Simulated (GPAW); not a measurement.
**BN: what the settings do to the optical spectrum**

How far do the settings move the optical read-outs of BN? The cell comes from an older database entry, whose edges can differ from later determinations, mostly by under a per cent.

Calculated with GPAW 26.7.0; DFT, LDA, plane-wave PAW (GPAW data sets), scalar-relativistic, RPA, optical limit.

The database entry behind the starting cell has ideal inner coordinates that were not refined, so it need not match the best structure at ambient conditions.

## 1. Starting point

It takes space group P6_3mc (No. 186, hexagonal). The conventional cell has a = 2.536 Å, b = 2.536 Å, c = 4.199 Å, α = 90.00°, β = 90.00°, γ = 120.00°. Nearest to N lie 4 B at 1.56 to 1.57 Å. Nearest to B lie 4 N at 1.56 to 1.57 Å. Farther neighbours and most contacts between anions are not listed.

Coordinates:

```cif
data_structure
_symmetry_space_group_name_H-M 'P6_3mc'
_symmetry_Int_Tables_number 186
_cell_length_a 2.5360
_cell_length_b 2.5360
_cell_length_c 4.1990
_cell_angle_alpha 90.000
_cell_angle_beta 90.000
_cell_angle_gamma 120.000
_cell_volume 23.39
loop_
_atom_site_label
_atom_site_type_symbol
_atom_site_symmetry_multiplicity
_atom_site_Wyckoff_symbol
_atom_site_fract_x
_atom_site_fract_y
_atom_site_fract_z
_atom_site_occupancy
N1 N 2 b 0.33333 0.66667 0.87500 1
B1 B 2 b 0.33333 0.66667 0.50000 1
```

## 2. Ground state

The self-consistent density comes first; it also tells whether there is a gap, which decides the occupations and the need for a Drude term.

This step: DFT, LDA, plane-wave PAW (GPAW data sets), scalar-relativistic, ground state (GPAW 26.7.0).

Contents of gs.py:

```python
from ase import Atoms
from ase.dft.bandgap import bandgap
from gpaw import GPAW, PW, FermiDirac

atoms = Atoms(['N', 'N', 'B', 'B'],
              cell=[[2.536000000002, 0.000000000000, 0.000000000000],
                    [-1.268000000001, 2.196240423999, 0.000000000000],
                    [0.000000000000, 0.000000000000, 4.199000000000]],
              scaled_positions=[[0.333333333333, 0.666666666667, 0.875000000000],
                                [0.666666666667, 0.333333333333, 0.375000000000],
                                [0.333333333333, 0.666666666667, 0.500000000000],
                                [0.666666666667, 0.333333333333, 0.000000000000]],
              pbc=[True, True, True])
atoms.calc = GPAW(mode=PW(400), xc='LDA', kpts={'size': (12, 12, 5), 'gamma': True},
                  occupations=FermiDirac(0.05), maxiter=150, txt='gs.txt')
print('energy (eV)', atoms.get_potential_energy())
print('Fermi level (eV)', atoms.calc.get_fermi_level())
print('valence electrons', atoms.calc.get_number_of_electrons())
print('gap (eV)', bandgap(atoms.calc, output=None)[0])
print('direct gap (eV)', bandgap(atoms.calc, direct=True, output=None)[0])
atoms.calc.write('gs.gpw')
```

Command:

```bash
OMP_NUM_THREADS=1 python gs.py
```

Numbers of over 12 decimals in the logs are rounded to 6 here.

Output:

```text
__  _  _
 | _ |_)|_||  |
 |__||  | ||/\| - 26.7.0

Versions:
  Python: 3.12.14
  ASE:    3.29.0
  Numpy:  2.5.5
  Scipy:  1.18.1
  Libxc:  7.0.0

Input parameters:
  mode=PW(ecut=400.0),
  kpts=MonkhorstPack(size=(12, 12, 5), gamma=True),
  maxiter=150,
  occupations=Occupations(name='fermi-dirac', width=0.05, fixmagmom=False),
  xc=XC(name='LDA')

Diagonalizing LCAO Hamiltonian
Converting LCAO to pw mode

        N
[...]
|         12 |        20.916 |     0.000 |
|         13 |        22.147 |     0.000 |

Gap: 4.529 eV
Transition (v -> c):
  (s=0, k=0, n=7, [-0.00, -0.00, 0.00]) -> (s=0, k=39, n=8, [0.33, 0.33, 0.00])
Direct/indirect transitions are different
Direct gap: 7.809 eV
Transition at: (s=0, k=5, n=7, [0.08, -0.00, 0.00])

--- standard output ---
energy (eV) -34.529164
Fermi level (eV) 13.167833
valence electrons 16.0
gap (eV) 4.529179
direct gap (eV) 7.809298
[key lines of the parts left out:]
Converged in 8 steps
Free energy:     -34.529164
dipole moment: (0.000001, 0.000002, -4.361207)  # |e|*Ang
```

Run time: 7.1 s. Hardware: 1 thread of Arm Neoverse V2, shared host; peak memory 0.13 GiB.

This step gave:

```
energy                 : -34.53 eV
Fermi energy           : 13.17 eV
gap on the k-mesh      : 4.529 eV
direct gap on the mesh : 7.809 eV
electrons              : 16
```

There is a gap, 4.53 eV on this mesh (points off the mesh can give less), so no carriers' term is needed.

## 3. Bands for the response

At the fixed density, many empty bands are solved on the mesh of the response, since the spectrum sums over them.

This step: DFT, LDA, plane-wave PAW (GPAW data sets), scalar-relativistic, bands at fixed density (GPAW 26.7.0).

Contents of nscf.py:

```python
from ase.dft.bandgap import bandgap
from gpaw import GPAW, FermiDirac

calc = GPAW('gs.gpw').fixed_density(kpts={'size': (18, 18, 12), 'gamma': True}, nbands=29, convergence={'bands': 23},
                                    occupations=FermiDirac(0.001), txt='nscf.txt')
print('gap (eV)', bandgap(calc, output=None)[0])
print('direct gap (eV)', bandgap(calc, direct=True, output=None)[0])
print('top band over the Fermi level (eV)', min(calc.get_eigenvalues(kpt=k)[22] for k in range(len(calc.get_ibz_k_points()))) - calc.get_fermi_level())
calc.write('full.gpw', mode='all')
```

Command:

```bash
OMP_NUM_THREADS=1 python nscf.py
```

Output:

```text
Diagonalizing LCAO Hamiltonian
Converting LCAO to pw mode
convergence criteria:
- Maximum integral of absolute [eigenst]ate change: 4e-08 eV^2 / valence electron
maximum number of iterations: 150

SCF iterations
|iter     |      energy | eigst |  dens |
|iter:   1||             | +2.60 |       |
|iter:   2||             | +0.89 |       |
|iter:   3||             | -0.92 |       |
|iter:   4||             | -2.49 |       |
|iter:   5||             | -4.20 |       |
|iter:   6||             | -5.67 |       |
|iter:   7||             | -7.13 |       |
|iter:   8||             | -8.12c|       |
SCF steps: 8
  __  _  _
 | _ |_)|_||  |
 |__||  | ||/\| - 26.7.0

Versions:
  Python: 3.12.14
  ASE:    3.29.0
  Numpy:  2.5.5
  Scipy:  1.18.1
  Libxc:  7.0.0

Input parameters:
  mode=PW(ecut=400.0),
  convergence={'bands': 23},
  gpts=array([12, 12, 20]),
  kpts=MonkhorstPack(size=(18, 18, 12), gamma=True),
  maxiter=150,
  nbands=29,
  occupations=Occupations(name='fermi-dirac', width=0.001, fixmagmom=False),
  parallel={},
  xc=XC(name='LDA')

--- standard output ---
gap (eV) 4.529179
direct gap (eV) 7.828248
top band over the Fermi level (eV) 23.334555
```

Elapsed: 59 s, on 1 thread; peak memory 0.25 GiB.

This step gave:

| Quantity | Value |
| --- | --- |
| direct gap on the mesh | 7.828 eV |

## 4. Dielectric function, RPA

Local fields let the induced charge screen the field inside the cell, which as a rule lowers ε, most along directions where the density is uneven.

This step: DFT, LDA, plane-wave PAW (GPAW data sets), scalar-relativistic, RPA, optical limit (GPAW 26.7.0).

Contents of df.py:

```python
from gpaw.response.df import DielectricFunction

df = DielectricFunction('full.gpw', frequencies={'type': 'nonlinear', 'domega0': 0.03, 'omega2': 8},
                        ecut=50,
                        eta=0.1,
                        nbands=23,
                        txt='df.txt')
for direction in ['x', 'z']:
    df.get_dielectric_function(xc='RPA', direction=direction, filename=f'df_{direction}.csv')
```

Command:

```bash
OMP_NUM_THREADS=1 python df.py
```

Output:

```text
Using integrator: PointIntegrator
NonLinearFrequencyDescriptor(from 0.000 to 56.140 eV, 480 points)
Nonperiodic BCs:  [False False False]
Using integrator: PointIntegrator
NonLinearFrequencyDescriptor(from 0.000 to 56.140 eV, 480 points)
Nonperiodic BCs:  [False False False]

Calculating chi0 body with:
    Ground state adapter containing:
    Number of spins: 1
    Number of kpoints: 3888
    Number of irreducible kpoints: 394
    Number of completely occupied states: 8
    Number of partially occupied states: 8

    Linear response parametrization:
    q_c: [0.0, 0.0, 0.0]
[...]
Calculating chi0 optical extensions with:
    Ground state adapter containing:
    Number of spins: 1
    Number of kpoints: 3888
    Number of irreducible kpoints: 394
    Number of completely occupied states: 8
    Number of partially occupied states: 8

    Linear response parametrization:
    Number of frequency points: 480
    Planewave cutoff: 50.0
    Number of bands: 23
    Number of planewaves: 23
    Broadening (eta): 0.1
Integrating chi0 head and wings.

Symmetries of q_c:
    Direct symmetries (Uq -> q): 6
    Indirect symmetries (TUq -> q): 6
In total 12 allowed symmetries.

394 groups of equivalent kpoints. 89.866255% reduction.

Integral kind: spectral function wings
```

Run time: 8.6 s. Hardware: 1 thread; peak memory 0.22 GiB.

Read-outs, printed or worked out from the files:

* electronic dielectric constant ε∞, mean over x, y and z (by symmetry where fewer were run): 4.723
* main peak of Im epsilon, first axis: 10.82 eV

Values under the direct gap are tails of Lorentzian lines. The Im ε by photon energy; read off at these points:

| photon energy (eV) | E ∥ x | E ∥ z |
| --- | --- | --- |
| 0.00 | 0 | 0 |
| 0.50 | 0.00239 | 0.00276 |
| 1.00 | 0.00484 | 0.00560 |
| 1.50 | 0.00741 | 0.00858 |
| 2.00 | 0.0101 | 0.0118 |
| 2.50 | 0.0131 | 0.0154 |
| 3.00 | 0.0165 | 0.0194 |
| 3.50 | 0.0203 | 0.0241 |
| 4.00 | 0.0248 | 0.0297 |
| 4.50 | 0.0302 | 0.0366 |
| 5.00 | 0.0369 | 0.0454 |
| 5.50 | 0.0453 | 0.0570 |
| 6.00 | 0.0564 | 0.0731 |
| 6.50 | 0.0718 | 0.0970 |
| 7.00 | 0.0947 | 0.137 |
| 7.50 | 0.135 | 0.221 |
| 8.00 | 0.283 | 0.697 |
| 8.50 | 0.741 | 2.42 |
| 9.00 | 1.45 | 4.28 |
| 9.50 | 3.11 | 7.75 |
| 10.00 | 7.39 | 11.1 |
| 10.50 | 13.6 | 14.3 |
| 10.81 | 15.0 | 11.6 |
| 11.00 | 12.7 | 11.5 |
| 11.50 | 12.2 | 8.87 |
| 12.00 | 11.5 | 7.90 |
| 12.50 | 7.96 | 7.01 |
| 13.00 | 7.10 | 7.59 |
| 13.50 | 8.61 | 8.59 |
| 13.60 | 8.78 | 8.08 |
| 14.00 | 6.88 | 7.08 |
| 14.50 | 6.29 | 5.66 |

The Im ε (E ∥ x) has its highest peak at 10.8 eV. 

## 5. Local-field cutoff, 15 eV

The size of the dielectric matrix is changed.

Contents of df.py:

```python
from gpaw.response.df import DielectricFunction

df = DielectricFunction('full.gpw', frequencies={'type': 'nonlinear', 'domega0': 0.03, 'omega2': 8},
                        ecut=15,
                        eta=0.1,
                        nbands=23,
                        txt='df.txt')
for direction in ['z']:
    df.get_dielectric_function(xc='RPA', direction=direction, filename=f'df_{direction}.csv')
```

Command:

```bash
OMP_NUM_THREADS=1 python df.py
```

Output:

```text
Using integrator: PointIntegrator
NonLinearFrequencyDescriptor(from 0.000 to 56.140 eV, 480 points)
Nonperiodic BCs:  [False False False]
Using integrator: PointIntegrator
NonLinearFrequencyDescriptor(from 0.000 to 56.140 eV, 480 points)
Nonperiodic BCs:  [False False False]

Calculating chi0 body with:
    Ground state adapter containing:
    Number of spins: 1
    Number of kpoints: 3888
    Number of irreducible kpoints: 394
    Number of completely occupied states: 8
    Number of partially occupied states: 8

    Linear response parametrization:
    q_c: [0.0, 0.0, 0.0]
[...]
Calculating chi0 optical extensions with:
    Ground state adapter containing:
    Number of spins: 1
    Number of kpoints: 3888
    Number of irreducible kpoints: 394
    Number of completely occupied states: 8
    Number of partially occupied states: 8

    Linear response parametrization:
    Number of frequency points: 480
    Planewave cutoff: 15.0
    Number of bands: 23
    Number of planewaves: 3
    Broadening (eta): 0.1
Integrating chi0 head and wings.

Symmetries of q_c:
    Direct symmetries (Uq -> q): 6
    Indirect symmetries (TUq -> q): 6
In total 12 allowed symmetries.

394 groups of equivalent kpoints. 89.866255% reduction.

Integral kind: spectral function wings
```

It took 8.2 s on 1 thread; peak memory 0.21 GiB.

Numbers from this step:

* main peak of Im epsilon, E along z: 10.48 eV
* electronic dielectric constant ε∞ along z: 5.030

The local-field cutoff is low, so local fields may not be converged.

The runs together. The Im ε by photon energy; read off at these points:

| photon energy (eV) | base run | local-field cutoff, 15 eV |
| --- | --- | --- |
| 0.00 | 0 | 0 |
| 0.50 | 0.00276 | 0.00295 |
| 1.00 | 0.00560 | 0.00597 |
| 1.50 | 0.00858 | 0.00915 |
| 2.00 | 0.0118 | 0.0126 |
| 2.50 | 0.0154 | 0.0164 |
| 3.00 | 0.0194 | 0.0207 |
| 3.50 | 0.0241 | 0.0257 |
| 4.00 | 0.0297 | 0.0317 |
| 4.50 | 0.0366 | 0.0391 |
| 5.00 | 0.0454 | 0.0485 |
| 5.50 | 0.0570 | 0.0610 |
| 6.00 | 0.0731 | 0.0782 |
| 6.50 | 0.0970 | 0.104 |
| 7.00 | 0.137 | 0.146 |
| 7.50 | 0.221 | 0.236 |
| 8.00 | 0.697 | 0.747 |
| 8.50 | 2.42 | 2.52 |
| 9.00 | 4.28 | 4.49 |
| 9.50 | 7.75 | 8.15 |
| 9.89 | 11.8 | 13.3 |
| 10.00 | 11.1 | 12.6 |
| 10.50 | 14.3 | 16.1 |
| 11.00 | 11.5 | 12.4 |
| 11.50 | 8.87 | 9.30 |
| 12.00 | 7.90 | 8.45 |
| 12.50 | 7.01 | 7.63 |
| 13.00 | 7.59 | 8.36 |
| 13.25 | 8.81 | 9.58 |
| 13.50 | 8.59 | 9.10 |
| 14.00 | 7.08 | 7.29 |
| 14.50 | 5.66 | 5.51 |

ε∞ along z goes from 4.86 to 5.03 and the main peak along z stays at 10.5 eV, at about the same cost with the bands' step included (this step alone took 8.2 s, against 8.6 s). The two runs hold different numbers of directions, so their times don't compare closely.

## 6. Broadening, 0.5 eV

The broadening is typed; it stands in for lifetimes and for the finite mesh, and it sets peak heights.

Contents of df.py:

```python
from gpaw.response.df import DielectricFunction

df = DielectricFunction('full.gpw', frequencies={'type': 'nonlinear', 'domega0': 0.03, 'omega2': 8},
                        ecut=50,
                        eta=0.5,
                        nbands=23,
                        txt='df.txt')
for direction in ['x']:
    df.get_dielectric_function(xc='RPA', direction=direction, filename=f'df_{direction}.csv')
```

Command:

```bash
OMP_NUM_THREADS=1 python df.py
```

Output:

```text
Using integrator: PointIntegrator
NonLinearFrequencyDescriptor(from 0.000 to 56.140 eV, 480 points)
Nonperiodic BCs:  [False False False]
Using integrator: PointIntegrator
NonLinearFrequencyDescriptor(from 0.000 to 56.140 eV, 480 points)
Nonperiodic BCs:  [False False False]

Calculating chi0 body with:
    Ground state adapter containing:
    Number of spins: 1
    Number of kpoints: 3888
    Number of irreducible kpoints: 394
    Number of completely occupied states: 8
    Number of partially occupied states: 8

    Linear response parametrization:
    q_c: [0.0, 0.0, 0.0]
[...]
Calculating chi0 optical extensions with:
    Ground state adapter containing:
    Number of spins: 1
    Number of kpoints: 3888
    Number of irreducible kpoints: 394
    Number of completely occupied states: 8
    Number of partially occupied states: 8

    Linear response parametrization:
    Number of frequency points: 480
    Planewave cutoff: 50.0
    Number of bands: 23
    Number of planewaves: 23
    Broadening (eta): 0.5
Integrating chi0 head and wings.

Symmetries of q_c:
    Direct symmetries (Uq -> q): 6
    Indirect symmetries (TUq -> q): 6
In total 12 allowed symmetries.

394 groups of equivalent kpoints. 89.866255% reduction.

Integral kind: spectral function wings
```

It took 8.5 s on 1 thread; peak memory 0.22 GiB.

Numbers from this step:

- electronic dielectric constant ε∞ along x: 4.651
- main peak of Im epsilon, first axis: 10.91 eV

The runs together. Im ε against photon energy; read off at these points:

| photon energy (eV) | base run | broadening, 0.5 eV |
| --- | --- | --- |
| 0.00 | 0 | 0 |
| 0.50 | 0.00239 | 0.0119 |
| 1.00 | 0.00484 | 0.0241 |
| 1.50 | 0.00741 | 0.0369 |
| 2.00 | 0.0101 | 0.0505 |
| 2.50 | 0.0131 | 0.0655 |
| 3.00 | 0.0165 | 0.0821 |
| 3.50 | 0.0203 | 0.101 |
| 4.00 | 0.0248 | 0.123 |
| 4.50 | 0.0302 | 0.150 |
| 5.00 | 0.0369 | 0.183 |
| 5.50 | 0.0453 | 0.224 |
| 6.00 | 0.0564 | 0.279 |
| 6.50 | 0.0718 | 0.353 |
| 7.00 | 0.0947 | 0.462 |
| 7.50 | 0.135 | 0.638 |
| 8.00 | 0.283 | 0.958 |
| 8.50 | 0.741 | 1.53 |
| 9.00 | 1.45 | 2.50 |
| 9.50 | 3.11 | 4.22 |
| 10.00 | 7.39 | 7.03 |
| 10.50 | 13.6 | 9.93 |
| 10.81 | 15.0 | 10.7 |
| 10.88 | 14.6 | 10.7 |
| 11.00 | 12.7 | 10.7 |
| 11.50 | 12.2 | 10.3 |
| 12.00 | 11.5 | 9.45 |
| 12.50 | 7.96 | 8.08 |
| 13.00 | 7.10 | 7.38 |
| 13.50 | 8.61 | 7.24 |
| 13.60 | 8.78 | 7.18 |
| 14.00 | 6.88 | 6.69 |
| 14.50 | 6.29 | 5.98 |

ε∞ along x hardly moves (4.657 to 4.651) and the main peak goes from 10.8 to 10.9 eV, at about the same cost with the bands' step included (this step alone took 8.5 s, against 8.6 s). The two runs hold different numbers of directions, so their times don't compare closely.

(Continued in part 2 of 2.)

[Machine, clock and banner lines and Python warnings are left out of the logs.]

[Logs are printed without paths, hosts, clocks, repeated set-up lines and the standing remarks that a program may print on its own settings, such as how far it seeks lower states.]

[Hosts, paths, dates, database ids (printed as entryN), source tags and the programs' standing remarks are cut or masked in the printed files.]
